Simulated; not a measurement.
## Li2O (Fm-3m): V_O, q = +1

Aim: the structure, spin and electronic states of V_O in Li2O (Fm-3m) with charge +1. The model is a cell of 48 host atoms with 1 O taken out.

Main program and level: unnamed code; plane-wave PAW DFT, PBE; relaxation of all atoms of a supercell at fixed charge in a uniform background; PAW set soft_1.

## Step 1: Set-up

The cell holds 47 atoms: 32 Li and 15 O. Cell: a = 8.012 Å, b = 8.012 Å, c = 8.012 Å, α = 109.5°, β = 109.5°, γ = 109.5°. It derives from Li2O (space group Fm-3m). Nearest the centre at fractional (0.500, 0.250, 0.250): Li25 at 2.00 Å, Li31 at 2.00 Å, Li22 at 2.00 Å, Li26 at 2.00 Å, Li5 at 2.00 Å, Li14 at 2.00 Å, Li11 at 2.00 Å, Li10 at 2.00 Å. The cell carries charge +1.

Known beforehand: the electronic dielectric constant, 2.94, and the static one, 7.44, from a response run on this crystal (DFPT, PBEsol) at that run's own cell.

The cell's shortest repeat is 8.0 Å.

Spin is on, and the cell's moment is fixed at 1 μB.

## Step 2: Relaxation, PBE

Each atom starts 0.05 Å or so off its site in a random direction: a symmetric start keeps its symmetry, and would miss off-centre moves and Jahn–Teller distortions. Forces are taken at the zone centre alone. The cell holds 1 electron fewer than the neutral one, with a uniform background that keeps it neutral on the whole. The electron count is odd, so at least one spin is unpaired; this run locks the moment at 1 μB.

Contents of qp1_M1.relax/input.yaml:

```yaml
crystal:
  lattice:
    - [-4.62568271, 4.62568271, 4.62568271]
    - [4.62568271, -4.62568271, 4.62568271]
    - [4.62568271, 4.62568271, -4.62568271]
  atoms:
    - { symbol: Li, position: [0.0, 0.0, 0.25] }
    - { symbol: Li, position: [0.0, 0.25, 0.0] }
    - { symbol: Li, position: [0.0, 0.5, 0.75] }
    - { symbol: Li, position: [0.0, 0.75, 0.5] }
    - { symbol: Li, position: [0.25, 0.0, 0.0] }
    - { symbol: Li, position: [0.25, 0.25, 0.75] }
    - { symbol: Li, position: [0.25, 0.5, 0.5] }
    - { symbol: Li, position: [0.25, 0.75, 0.25] }
    - { symbol: Li, position: [0.5, 0.0, 0.75] }
    - { symbol: Li, position: [0.5, 0.25, 0.5] }
    - { symbol: Li, position: [0.5, 0.5, 0.25] }
    - { symbol: Li, position: [0.5, 0.75, 0.0] }
    - { symbol: Li, position: [0.75, 0.0, 0.5] }
    - { symbol: Li, position: [0.75, 0.25, 0.25] }
    - { symbol: Li, position: [0.75, 0.5, 0.0] }
    - { symbol: Li, position: [0.75, 0.75, 0.75] }
    - { symbol: Li, position: [0.0, 0.0, 0.75] }
    - { symbol: Li, position: [0.0, 0.25, 0.5] }
    - { symbol: Li, position: [0.0, 0.5, 0.25] }
    - { symbol: Li, position: [0.0, 0.75, 0.0] }
    - { symbol: Li, position: [0.25, 0.0, 0.5] }
    - { symbol: Li, position: [0.25, 0.25, 0.25] }
    - { symbol: Li, position: [0.25, 0.5, 0.0] }
    - { symbol: Li, position: [0.25, 0.75, 0.75] }
    - { symbol: Li, position: [0.5, 0.0, 0.25] }
    - { symbol: Li, position: [0.5, 0.25, 0.0] }
    - { symbol: Li, position: [0.5, 0.5, 0.75] }
    - { symbol: Li, position: [0.5, 0.75, 0.5] }
    - { symbol: Li, position: [0.75, 0.0, 0.0] }
    - { symbol: Li, position: [0.75, 0.25, 0.75] }
    - { symbol: Li, position: [0.75, 0.5, 0.5] }
    - { symbol: Li, position: [0.75, 0.75, 0.25] }
    - { symbol: O, position: [0.0, 0.0, 0.0] }
    - { symbol: O, position: [0.0, 0.25, 0.75] }
    - { symbol: O, position: [0.0, 0.5, 0.5] }
    - { symbol: O, position: [0.0, 0.75, 0.25] }
    - { symbol: O, position: [0.25, 0.0, 0.75] }
    - { symbol: O, position: [0.25, 0.25, 0.5] }
    - { symbol: O, position: [0.25, 0.5, 0.25] }
    - { symbol: O, position: [0.25, 0.75, 0.0] }
    - { symbol: O, position: [0.5, 0.0, 0.5] }
    - { symbol: O, position: [0.5, 0.25, 0.25] }
    - { symbol: O, position: [0.5, 0.5, 0.0] }
    - { symbol: O, position: [0.5, 0.75, 0.75] }
    - { symbol: O, position: [0.75, 0.0, 0.25] }
    - { symbol: O, position: [0.75, 0.25, 0.0] }
    - { symbol: O, position: [0.75, 0.5, 0.75] }
    - { symbol: O, position: [0.75, 0.75, 0.5] }
  supercell: [1, 1, 1]
  defects: [{ vacancy: 41 }]
total_charge: 1
basis:
  ecutwfc: 420
  xc_grid: 2
hamiltonian:
  xc: pbe
  pseudopotentials: { kind: paw, paw: { folder: soft_1 } }
kpoints:
  mp_grid: { grid: [1, 1, 1] }
magnetization:
  spin_polarized: true
  initial_magnetization: 1
  spin_locking: { lock_magnetization: hard }
scf:
  occupations: { method: fixed }
  max_iter: 100
output:
  forces: true
  charged_corrections:
    epsilon: 2.94
    static_epsilon: 7.44
    defect_position: [0.5, 0.25, 0.25]
relax:
  f_tol: 0.02
  max_steps: 60
  random_displacement: { amplitude: 0.05, seed: 652 }
checkpoint:
  write: "../qp1_M1.relax.run"
  compress: false
  write_wavefunctions: true
  write_every: 100000
```

Started as:

```
$ dft run input.yaml --threads 4 --pin off --max-ram 17899MiB --backend cpu --events-out ev --progress --plain --runs-dir out
```

Numbers of over 12 decimals in the logs are rounded to 6 here.

What it wrote:

```text
[... repeated set-up lines and file paths are left out, and long positions are rounded to six places ...]
Engine: dft, aarch64-unknown-linux-gnu
Pseudopotentials: kind: paw
Pseudopotential: Li, paw, valence charge 3, recommended cutoff 420 eV (normal), soft_1/Li.paw
Pseudopotential: O, paw, valence charge 6, recommended cutoff 420 eV (normal), soft_1/O.paw
Functional definition: PBE
  parameter kappa = 0.804
  parameter beta = 0.066725
  exchange = pbe_x(kappa = kappa, mu = beta*pi^2/3)
  correlation = pbe_c(beta = beta)
Crystal: 47 atoms, lattice volume = 395.902 Å³
Basis set: ecut = 420 eV, 7803 PW (Γ), exchange–correlation on 108×108×108 points (8 copies of the dense FFT grid, shifted against one another)
Bands: 140, of which v1, the nominal top of the filled ones, is band 93 counted from 1 (92 counted from 0)
Symmetry: 1 space group operations
k-points: 1
Non-local potential: Li, projectors of the file, l = 0: 3, l = 1: 2, l = 2: 1
Non-local potential: O, projectors of the file, l = 0: 2, l = 1: 2, l = 2: 1
PAW form: soft (Blöchl's): semilocal exchange-correlation on the pseudo side does not see the compensation charge
PAW one-centre angular grid: Li, 110 points (default); XC on 96 Gauss nodes
PAW one-centre angular grid: O, 110 points (default); XC on 64 Gauss nodes
Initial density: superposition of atomic densities (chi_scale 0.1, normalization cell, long waves kept (reshape's long-wave potential 0.34 eV rms))
Starting moments: Σ|m| = 1 μB on 47 of 47 sites
Initial wavefunctions: pseudopotential atomic-orbital guess
Functional: x = pbe(κ = 0.804, μ = 0.219515), c = pbe(β = 0.066725)
SCF iter   1: F=—  HF=-15110.137965 eV  |F-HF|=—  |Δ(HF+E_count)|=         —  Δρ=2.84e-2 (↑2.34e-2 ↓2.84e-2)  dr2=7.80e0  dr2_m=8.51e-2  M=1.000 μB ∫|m|=1.010 μB  β_m=0.30  ethr=3.10e-3  ⟨swp⟩=4.0  Hψ=876  notcnv=0  defer=88
preconditioner: auto → Resta (q_TF=auto, 2.403 Å⁻¹)  ε∞=2.9  [insulator: Δε(μ)=1.413 eV  Ē_g=15.048 eV  n_scr=86 (ndim 8)  ℏωp=20.5 eV  f_vac=0.000  ε∞_Penn≈2.9]
spin=Collinear: Resta preconditioning applied to the charge; magnetization (m = ρ↑ − ρ↓) channel mixes plain (no charge-response kernel on spin).
SCF iter   2: F=—  HF=-15109.365716 eV  |F-HF|=—  |Δ(HF+E_count)|=   7.72e-1  Δρ=2.12e-2 (↑1.78e-2 ↓2.12e-2)  dr2=4.49e0  dr2_m=4.64e-2  M=1.000 μB ∫|m|=1.013 μB  β_m=0.65  ethr=3.10e-3  ⟨swp⟩=1.5  Hψ=300  notcnv=0  defer=90
SCF iter   3: F=—  HF=-15110.286014 eV  |F-HF|=—  |Δ(HF+E_count)|=   9.20e-1  Δρ=2.70e-3 (↑2.70e-3 ↓2.68e-3)  dr2=8.99e-2  dr2_m=2.02e-4  M=1.000 μB ∫|m|=1.033 μB  β_m=0.70  ethr=2.43e-3  ⟨swp⟩=2.0  Hψ=306  notcnv=0  defer=83
SCF iter   4: F=—  HF=-15110.320341 eV  |F-HF|=—  |Δ(HF+E_count)|=   3.43e-2  Δρ=1.62e-3 (↑1.55e-3 ↓1.62e-3)  dr2=3.37e-2  dr2_m=5.73e-5  M=1.000 μB ∫|m|=1.032 μB  β_m=0.66  ethr=4.86e-5  ⟨swp⟩=2.5  Hψ=373  notcnv=0  defer=91
SCF iter   5: F=—  HF=-15110.326471 eV  |F-HF|=—  |Δ(HF+E_count)|=   6.13e-3  Δρ=4.72e-4 (↑4.27e-4 ↓4.72e-4)  dr2=1.78e-3  dr2_m=1.38e-5  M=1.000 μB ∫|m|=1.032 μB  β_m=0.79  ethr=1.82e-5  ⟨swp⟩=2.5  Hψ=320  notcnv=0  defer=91
SCF iter   6: F=—  HF=-15110.329612 eV  |F-HF|=—  |Δ(HF+E_count)|=   3.14e-3  Δρ=1.11e-4 (↑1.11e-4 ↓1.09e-4)  dr2=1.55e-4  dr2_m=1.34e-7  M=1.000 μB ∫|m|=1.031 μB  β_m=0.82  ethr=9.64e-7  ⟨swp⟩=2.0  Hψ=350  notcnv=0  defer=91
SCF iter   7: F=—  HF=-15110.329757 eV  |F-HF|=—  |Δ(HF+E_count)|=   1.44e-4  Δρ=8.46e-5 (↑8.27e-5 ↓8.46e-5)  dr2=7.75e-5  dr2_m=4.48e-8  M=1.000 μB ∫|m|=1.031 μB  β_m=0.70  ethr=8.37e-8  ⟨swp⟩=2.0  Hψ=320  notcnv=0  defer=91
SCF iter   8: F=-15110.329753 eV  HF=-15110.329755 eV  |F-HF|=1.31e-6  |Δ(HF+E_count)|=   1.79e-6  Δρ=2.55e-5 (↑2.41e-5 ↓2.55e-5)  dr2=6.25e-6  dr2_m=8.87e-9  M=1.000 μB ∫|m|=1.031 μB  ethr=5.41e-9  ⟨swp⟩=2.0  Hψ=714  notcnv=0
SCF 1 converged in 8 iterations: F = -15110.329753 eV  dr2 = 6.25e-6
  greatest PAW one-centre occupation: 1.000 electrons in one spin orbital (limit 2), on the Li atom at site 16 (counted from 0), in its partial waves of l = 0
relax step   1: F+E_penalty+E_count = -15110.32975346 eV  Δ(F+E_penalty+E_count) = +0.000e0 eV  max|allowed force component| = 1.002e0 eV/Å  Δτ_max = 0.0000 Å  (8 SCF iters, dr2 threshold 1.00e-5 eV, accepted)
[... the SCF cycles and remarks between the steps are left out from here to the last step ...]
relax step   2: F+E_penalty+E_count = -15111.26328101 eV  Δ(F+E_penalty+E_count) = -9.335e-1 eV  max|allowed force component| = 4.472e-1 eV/Å  Δτ_max = 0.1244 Å  (7 SCF iters, dr2 threshold 6.27e-5 eV, accepted)
relax step   3: F+E_penalty+E_count = -15111.51317619 eV  Δ(F+E_penalty+E_count) = -2.499e-1 eV  max|allowed force component| = 1.321e-2 eV/Å  Δτ_max = 0.0945 Å  (7 SCF iters, dr2 threshold 1.25e-5 eV, accepted)
iter 1 solved again at ethr=2.96e-10 eV; its pass at ethr=3.10e-3 eV (dr2=5.47e-7 eV) is discarded
SCF iter   1: F=—  HF=-15111.513176 eV  |F-HF|=—  |Δ(HF+E_count)|=         —  Δρ=7.24e-6 (↑7.04e-6 ↓7.24e-6)  dr2=5.47e-7  dr2_m=1.61e-8  M=1.000 μB ∫|m|=1.029 μB  β_m=0.30  ethr=2.96e-10  ⟨swp⟩=1.0  Hψ=686  notcnv=0  defer=84
SCF iter   2: F=—  HF=-15111.513176 eV  |F-HF|=—  |Δ(HF+E_count)|=   1.29e-7  Δρ=5.33e-6 (↑5.05e-6 ↓5.33e-6)  dr2=2.98e-7  dr2_m=9.57e-9  M=1.000 μB ∫|m|=1.029 μB  β_m=0.65  ethr=2.96e-10  ⟨swp⟩=2.0  Hψ=198  notcnv=0  defer=84
iter 3 did not close the SCF: its close was put off for a magnetic moment that had not settled (scf_convergence_deferred on its scf_iter line)
SCF iter   3: F=-15111.513176 eV  HF=-15111.513176 eV  |F-HF|=1.09e-8  |Δ(HF+E_count)|=   2.30e-7  Δρ=1.85e-6 (↑1.85e-6 ↓1.65e-6)  dr2=3.89e-8  dr2_m=3.49e-10  M=1.000 μB ∫|m|=1.029 μB  β_m=0.60  ethr=5.41e-11  ⟨swp⟩=2.0  Hψ=665  notcnv=0
SCF iter   4: F=-15111.513176 eV  HF=-15111.513176 eV  |F-HF|=1.96e-10  |Δ(HF+E_count)|=   6.03e-9  Δρ=3.87e-7 (↑3.63e-7 ↓3.87e-7)  dr2=1.98e-9  dr2_m=4.17e-11  M=1.000 μB ∫|m|=1.029 μB  ethr=2.10e-11  ⟨swp⟩=1.5  Hψ=605  notcnv=0
SCF 4 converged in 4 iterations: F = -15111.513176 eV  dr2 = 1.98e-9
relax step   4: F+E_penalty+E_count = -15111.51317637 eV  Δ(F+E_penalty+E_count) = -1.818e-7 eV  max|allowed force component| = 1.325e-2 eV/Å  Δτ_max = 0.0000 Å  (4 SCF iters, accepted)
NSCF: frozen V_eff on 1 k-points
the band table was solved once a step of the walk had ended and its energy, with any forces and stress, was formed, with the checks that follow a solve (1475 applications of the Hamiltonian). They found nothing against the state; [...]
SCF converged after 4 iterations
Magnetization: 1.0000 μB (93.0000 up, 92.0000 down)
Absolute magnetization: 1.0275 μB (∫|ρ↑−ρ↓|, with the PAW one-centre terms)
Spin contamination: 0.0021 ħ² per cell (⟨S²⟩ above its minimum at these occupations)
Per-site moments (μB) at R_I (Å): [(0.000540416, 0.817468), (0.000535892, 0.817230), (0.000541404, 0.818123), [... 44 left out ...]
Free energy (F): -15111.513176 eV
Harris-Foulkes:  -15111.513176 eV  (|F-HF|=1.96e-10)
Internal energy: -15111.513176 eV  (E = F + TS)
E sigma→0 (E₀):  -15111.513176 eV
Fermi energy:    4.301836 (↑ 4.301836, ↓ 2.643566) eV
--- Per-component energies (eV) ---
  E_band       = -2800.897152
  E_kinetic    = 3102.573532
  E_local      = -9488.784944  (includes V_loc(G=0)·N_el)
  E_nonlocal   = 167.490218
  E_hartree    = 3202.269064
  E_xc         = -1386.269220
  E_vxc        = -1774.214059  (∫ρ·V_xc dr)
  E_paw        = -3213.995338  (= ΣΔE_a)
  E_vpaw       = -1212.520870  (= ΣTr[D̂ρ^β])
  E_aug_tail   = 0.020901  (compensation charges beyond the density's cutoff)
  E_ewald      = -7494.817390
  E_smearing   = -0.000000  (= −TS)
  E_closure    = 0.000000  (closes the sum)
  E_deformation_potential = 16.964340  (in the stress; not in F)
  Σ components = -15111.513176   (vs F -15111.513176, Δ=0.00e0)
--- Forces (eV/Å), atoms counted from 1 ---
  atom   1  Li    -0.00094318     0.00441682     0.00452759
  atom   2  Li    -0.00120075    -0.00057860    -0.00147829
  [... 2 atoms left out ...]
  atom   5  Li     0.00985817     0.00969806     0.01324886
  [... 4 atoms left out ...]
  atom  10  Li    -0.01297448    -0.01073273     0.01142987
  atom  11  Li    -0.01096119     0.00971601    -0.00488445
  [... 2 atoms left out ...]
  atom  14  Li     0.01255548    -0.00971651    -0.01148425
  [... 7 atoms left out ...]
  atom  22  Li    -0.00737645     0.00774615     0.01247289
  [... 2 atoms left out ...]
  atom  25  Li     0.00714410    -0.00558431     0.00828357
  atom  26  Li     0.01019160     0.00844567    -0.00733822
  [... 4 atoms left out ...]
  atom  31  Li    -0.00454907    -0.00993742    -0.00967226
  [... 9 atoms left out ...]
  atom  41  O      0.00054492     0.00318238    -0.00293035
  [... 2 atoms left out ...]
  atom  44  O     -0.00251600     0.00347516     0.00388918
  [... 3 atoms left out ...]
  max |Σ_I F_I| component: 7.97e-6 eV/Å
--- Charged-cell corrections in eV (Makov–Payne, q = +1.000 e, ε = 7.440) ---
  F (periodic)     = -15111.513176  (uncorrected; the corrections below are reported, never added to it)
  E_corr1          = +0.380674  (monopole, q²α_M/2εL)
  F Makov-Payne    = -15111.132503  (F + E_corr1; no measured alignment; for a localised charge, not one spread in a band: unchecked)
  no potential alignment in this run, which stands beside a crystal: run the host's input off dft write-host-input, and read the two finished runs by dft place-levels (neither reads a slab, a wire or a sheet, whose cell leaves a vacuum)
--- Band table (eV) ---
  k-point 0 ↑: bands = ["-40.3346", "-40.2907", "-40.2904", "-40.2896", [... 132 left out ...] "16.0716", "16.0739", "16.1110", "16.1111"]
  k-point 0 ↓: bands = ["-40.3113", "-40.2641", "-40.2639", "-40.2631", [... 132 left out ...] "16.0944", "16.0965", "16.1288", "16.1290"]
--- Relaxed structure (4 steps of the walk, 4 accepted, 0 SCFs on fresh bases) ---
  F+E_penalty+E_count = -15111.51317637 eV   max|allowed force component| = 1.325e-2 eV/Å
  atoms:
    - { symbol: Li, position: [-0.002043, -0.004041, 0.250188] }
    - { symbol: Li, position: [-0.001095, 0.249702, -0.002566] }
    [... 2 atoms left out ...]
    - { symbol: Li, position: [0.227086, -0.023410, -0.022382] }
    [... 4 atoms left out ...]
    - { symbol: Li, position: [0.500062, 0.249574, 0.523617] }
    - { symbol: Li, position: [0.499821, 0.521786, 0.250447] }
    [... 2 atoms left out ...]
    - { symbol: Li, position: [0.773150, 0.249332, 0.250327] }
    [... 7 atoms left out ...]
    - { symbol: Li, position: [0.227417, 0.249181, 0.250587] }
    [... 2 atoms left out ...]
    - { symbol: Li, position: [0.500007, -0.022623, 0.250491] }
    - { symbol: Li, position: [0.500091, 0.249286, -0.021969] }
    [... 4 atoms left out ...]
    - { symbol: Li, position: [0.772467, 0.521527, 0.522649] }
    [... 9 atoms left out ...]
    - { symbol: O, position: [0.500005, -7.537871451116285e-5, 0.499939] }
    [... 2 atoms left out ...]
    - { symbol: O, position: [0.749528, -0.000193, 0.250423] }
    [... 3 atoms left out ...]
```

The job ended after 9.9 s (4 threads of Arm Neoverse V2, shared host; peak memory 0.63 GiB).

Relaxation path:

```tsv
step	energy less that of the first step (eV)	largest force component (eV/Å)
1	0.0000	1.0015
2	-0.9335	0.4472
3	-1.1834	0.0132
4	-1.1834	0.0132
```

The atoms that moved most (Å, from the sites as typed, ahead of the random displacement, the mean shift of all atoms taken out):

```tsv
atom	dx	dy	dz	length
Li14	-0.108	0.107	0.107	0.186
Li10	0.108	0.106	-0.106	0.185
Li5	-0.105	-0.106	-0.106	0.183
Li22	0.104	-0.103	-0.106	0.181
Li11	0.104	-0.105	0.102	0.180
Li26	-0.105	-0.103	0.103	0.179
Li31	0.101	0.104	0.103	0.178
Li25	-0.102	0.102	-0.102	0.177
```

The largest force component ends at 0.0132 eV/Å, within the tolerance of 0.02 eV/Å. The energy fell by 1.18 eV, counted from the randomly displaced start.

Neighbours of the ideal centre at the end:

```tsv
atom	distance (Å)
Li11	2.177
Li26	2.177
Li31	2.181
Li22	2.183
Li25	2.186
Li5	2.186
Li14	2.189
Li10	2.193
```

## Step 3: A series in grids and precision

Contents of qp1_M1.x1r4auto/input.yaml:

```yaml
crystal:
  checkpoint: "../qp1_M1.relax.run"
  host: checkpoint
total_charge: 1
basis:
  ecutwfc: 420
  xc_grid: 1
  ecutrho_ratio: 4
  precision: auto
hamiltonian:
  xc: pbe
  pseudopotentials: { kind: paw, paw: { folder: soft_1 } }
kpoints:
  mp_grid: { grid: [1, 1, 1] }
magnetization:
  spin_polarized: true
  initial_magnetization: 1
  spin_locking: { lock_magnetization: hard }
scf:
  occupations: { method: fermi_dirac, width: 0.01 }
  max_iter: 100
output:
  forces: true
  charged_corrections:
    epsilon: 2.94
    static_epsilon: 7.44
    defect_position: [0.5, 0.25, 0.25]
  eigenvalues: true
checkpoint:
  write: "../qp1_M1.x1r4auto.run"
  compress: false
  write_wavefunctions: false
  write_every: 100000
```

Single points on the same structure, on Arm Neoverse V2, shared host:

```tsv
setting	threads	energy less the last (eV)	largest force (eV/Å)	SCF cycles	time	peak memory (GiB)
xc_grid 1 ecutrho_ratio 4 precision auto	4	-0.0010	0.013	10	3.7 s	0.58
xc_grid 2 ecutrho_ratio 4 precision auto	4	-0.0011	0.013	10	4.2 s	0.62
xc_grid 3 ecutrho_ratio 4 precision auto	4	-0.0013	0.013	10	5.7 s	0.70
xc_grid 2 ecutrho_ratio 6 precision auto	4	-0.0012	0.013	10	5 s	0.80
xc_grid 2 ecutrho_ratio 9 precision auto	4	-0.0012	0.013	10	6.4 s	1.0
xc_grid 2 ecutrho_ratio 4 precision f64	4	-0.0011	0.013	10	5.5 s	0.56
xc_grid 1 ecutrho_ratio 3 precision auto	4	0.0000	0.013	10	3.9 s	0.54
```

## Step 4: Outcome

| Quantity | Value |
| --- | --- |
| charge | +1 |
| total moment | 1.00 μB, locked in the input |
| energy gained in the first finished relaxation of this state as set up | 1.18 eV, from the randomly displaced start |
| largest displacement from the ideal sites | 0.19 Å |
| atoms nearest to the centre | Li 2.18, Li 2.18, Li 2.18, Li 2.18, Li 2.19, Li 2.19, Li 2.19, Li 2.19 Å |

What this shows: At charge +1 the cell relaxes by 1.18 eV from its start (a figure that depends in part on that start) in its first finished relaxation; after the last one (PBE) atoms stand up to 0.19 Å from the ideal sites. The energy fell by 1.183 eV from the randomly displaced start; against the sites as typed, Li14 ends farthest off, by 0.19 Å, once the mean shift is taken out. The character of the states at the filling edge was not obtained, because no run with that analysis finished for this charge. Keep in mind: sampling at the zone centre alone can move energies of charged and open-shell states by tenths of an eV or more in cells of this size; the images are only 8.0 Å apart; PBE makes the gap too small and tends to spread out bound carriers.

[Logs are printed without paths, hosts, clocks, repeated set-up lines and the standing remarks that a program may print on its own settings, such as how far it seeks lower states.]

[Hosts, paths, dates, database ids (printed as entryN), source tags and the programs' standing remarks are cut or masked in the printed files.]

[A defect's name tells the site on which it was built; relaxed atoms can leave that site.]

[For some hosts the program warned that the k-mesh of the response run may be too coarse for force constants and the static dielectric constant; such warnings are not shown here.]
